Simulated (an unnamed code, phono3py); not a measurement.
Computed results, one entry a study.

### ZnS (F-43m): thermal conductivity with phono3py

Symmetry: F-43m, No. 216, cubic system. The conventional cell has a = 5.389 Å, b = 5.389 Å, c = 5.389 Å, α = 90.00°, β = 90.00°, γ = 90.00°. Nearest to Zn lie 4 S at 2.33 Å. S has 4 Zn at 2.33 Å nearest. Farther neighbours and most contacts between anions are not listed.

```xyz
2
Lattice="0.0000 2.6945 2.6945 2.6945 0.0000 2.6945 2.6945 2.6945 0.0000" Properties=species:S:1:pos:R:3 pbc="T T T"
Zn    1.3473    1.3473    1.3473
S     0.0000    0.0000    0.0000
```

- method: DFT r2SCAN, scalar-relativistic, plane waves, PAW; phono3py on the unnamed code's force constants (and 1 further level or step)
- program: the unnamed code and phono3py 4.10.0
- settings of one run: third order supercell 3×3×3, 6×6×6 supercell, pair cutoff 4.618 Å, dipole term on, q-mesh of the transport sums 19×19×19, isotopes natural, solver RTA, delta function tetrahedron
- notes: The database entry behind the starting cell differs from later determinations by our own check (about 0.1 % short). The last step of the mesh series (23 to 29) moves κ at 300 K by +5.5 %, while the coarsest mesh gives 43 % of the densest value. A measured thermal conductivity near room temperature is 27 W/m/K (arXiv:1611.05714); the calculated 42.2 W/m/K differs by +56 %. Four-phonon, defect and boundary scattering, which are left out, would lower the calculated value; thermal expansion is left out too.
- κ at 300 K, RTA, natural isotopes, mesh 19×19×19: 41.0 W/m/K
- κ at 300 K, RTA, pure, mesh 19×19×19: 50.0 W/m/K
- κ at 300 K, LBTE, mesh 19×19×19: 42.2 W/m/K
- κ at 300 K, with coherences, mesh 19×19×19: 41.4 W/m/K
- κ at 300 K, no dipole term, mesh 19×19×19: 44.8 W/m/K

On these constants κ of ZnS at 300 K is 41.0 W/(m K) in the base run, by relaxation time; smearing and coherences move that between 38.6 and 41.4. The full solution gives 42.2 W/(m K) (phono3py, mesh 19×19×19). On the same constants and mesh the unnamed code's figure, which includes its coherence part, and phono3py's, which doesn't, differ by up to 3.7 %; with phono3py's own coherence part added, which is defined differently, the largest difference is 2.9 %.

Wall times in the study that this comes from, which may hold more runs than are used here (r2SCAN, ZnS, 2 atoms in the unit cell, third-order supercell 3×3×3):

| program | run | k-mesh | cutoff | q-mesh | supercell | dense mesh | hardware | runs | wall time |
| --- | --- | --- | --- | --- | --- | --- | --- | --- | --- |
| unnamed code | finite-displacement phonons and thermal conductivity | 6×6×6 | 500 eV | 6×6×6 | – | 19×19×19 | 1 × NVIDIA GB200 with 18 threads of Arm Neoverse V2, shared host | 1 | 3.4 min |
| phono3py | three-phonon scattering from given force constants | – | – | – | 6×6×6 | 19×19×19 | 8 threads of Arm Neoverse V1, shared host | 9 | 28 s to 7.1 min each |
| phono3py | three-phonon scattering from given force constants (altered settings) | – | – | – | 6×6×6 | 5×5×5 | 8 threads of Arm Neoverse V1, shared host | 1 | 2.2 s |
| phono3py | three-phonon scattering from given force constants (altered settings) | – | – | – | 6×6×6 | 7×7×7 | 8 threads of Arm Neoverse V1, shared host | 1 | 2.2 s |
| phono3py | three-phonon scattering from given force constants (altered settings) | – | – | – | 6×6×6 | 11×11×11 | 8 threads of Arm Neoverse V1, shared host | 1 | 4.6 s |
| phono3py | three-phonon scattering from given force constants | – | – | – | 6×6×6 | 13×13×13 | 8 threads of Arm Neoverse V1, shared host | 1 | 9.3 s |
| phono3py | three-phonon scattering from given force constants | – | – | – | 6×6×6 | 23×23×23 | 8 threads of Arm Neoverse V1, shared host | 2 | 3.2 s to 1.7 min each |
| phono3py | three-phonon scattering from given force constants | – | – | – | 6×6×6 | 29×29×29 | 8 threads of Arm Neoverse V1, shared host | 1 | 5.6 min |
| phono3py | three-phonon scattering from given force constants | – | – | – | 6×6×6 | 19×19×19 | 8 threads of Arm Neoverse V1, overloaded host | 2 | 42 to 48 s each |

Each time is that of one step. Some steps read the files of earlier runs, which need not all be listed here.

[Logs are printed without paths, hosts, clocks, repeated set-up lines and the standing remarks that a program may print on its own settings, such as how far it seeks lower states.]

[Hosts, paths, dates, database ids (printed as entryN), source tags and the programs' standing remarks are cut or masked in the printed files.]

[A step with changed settings may run another functional than the one named; its input shows which.]
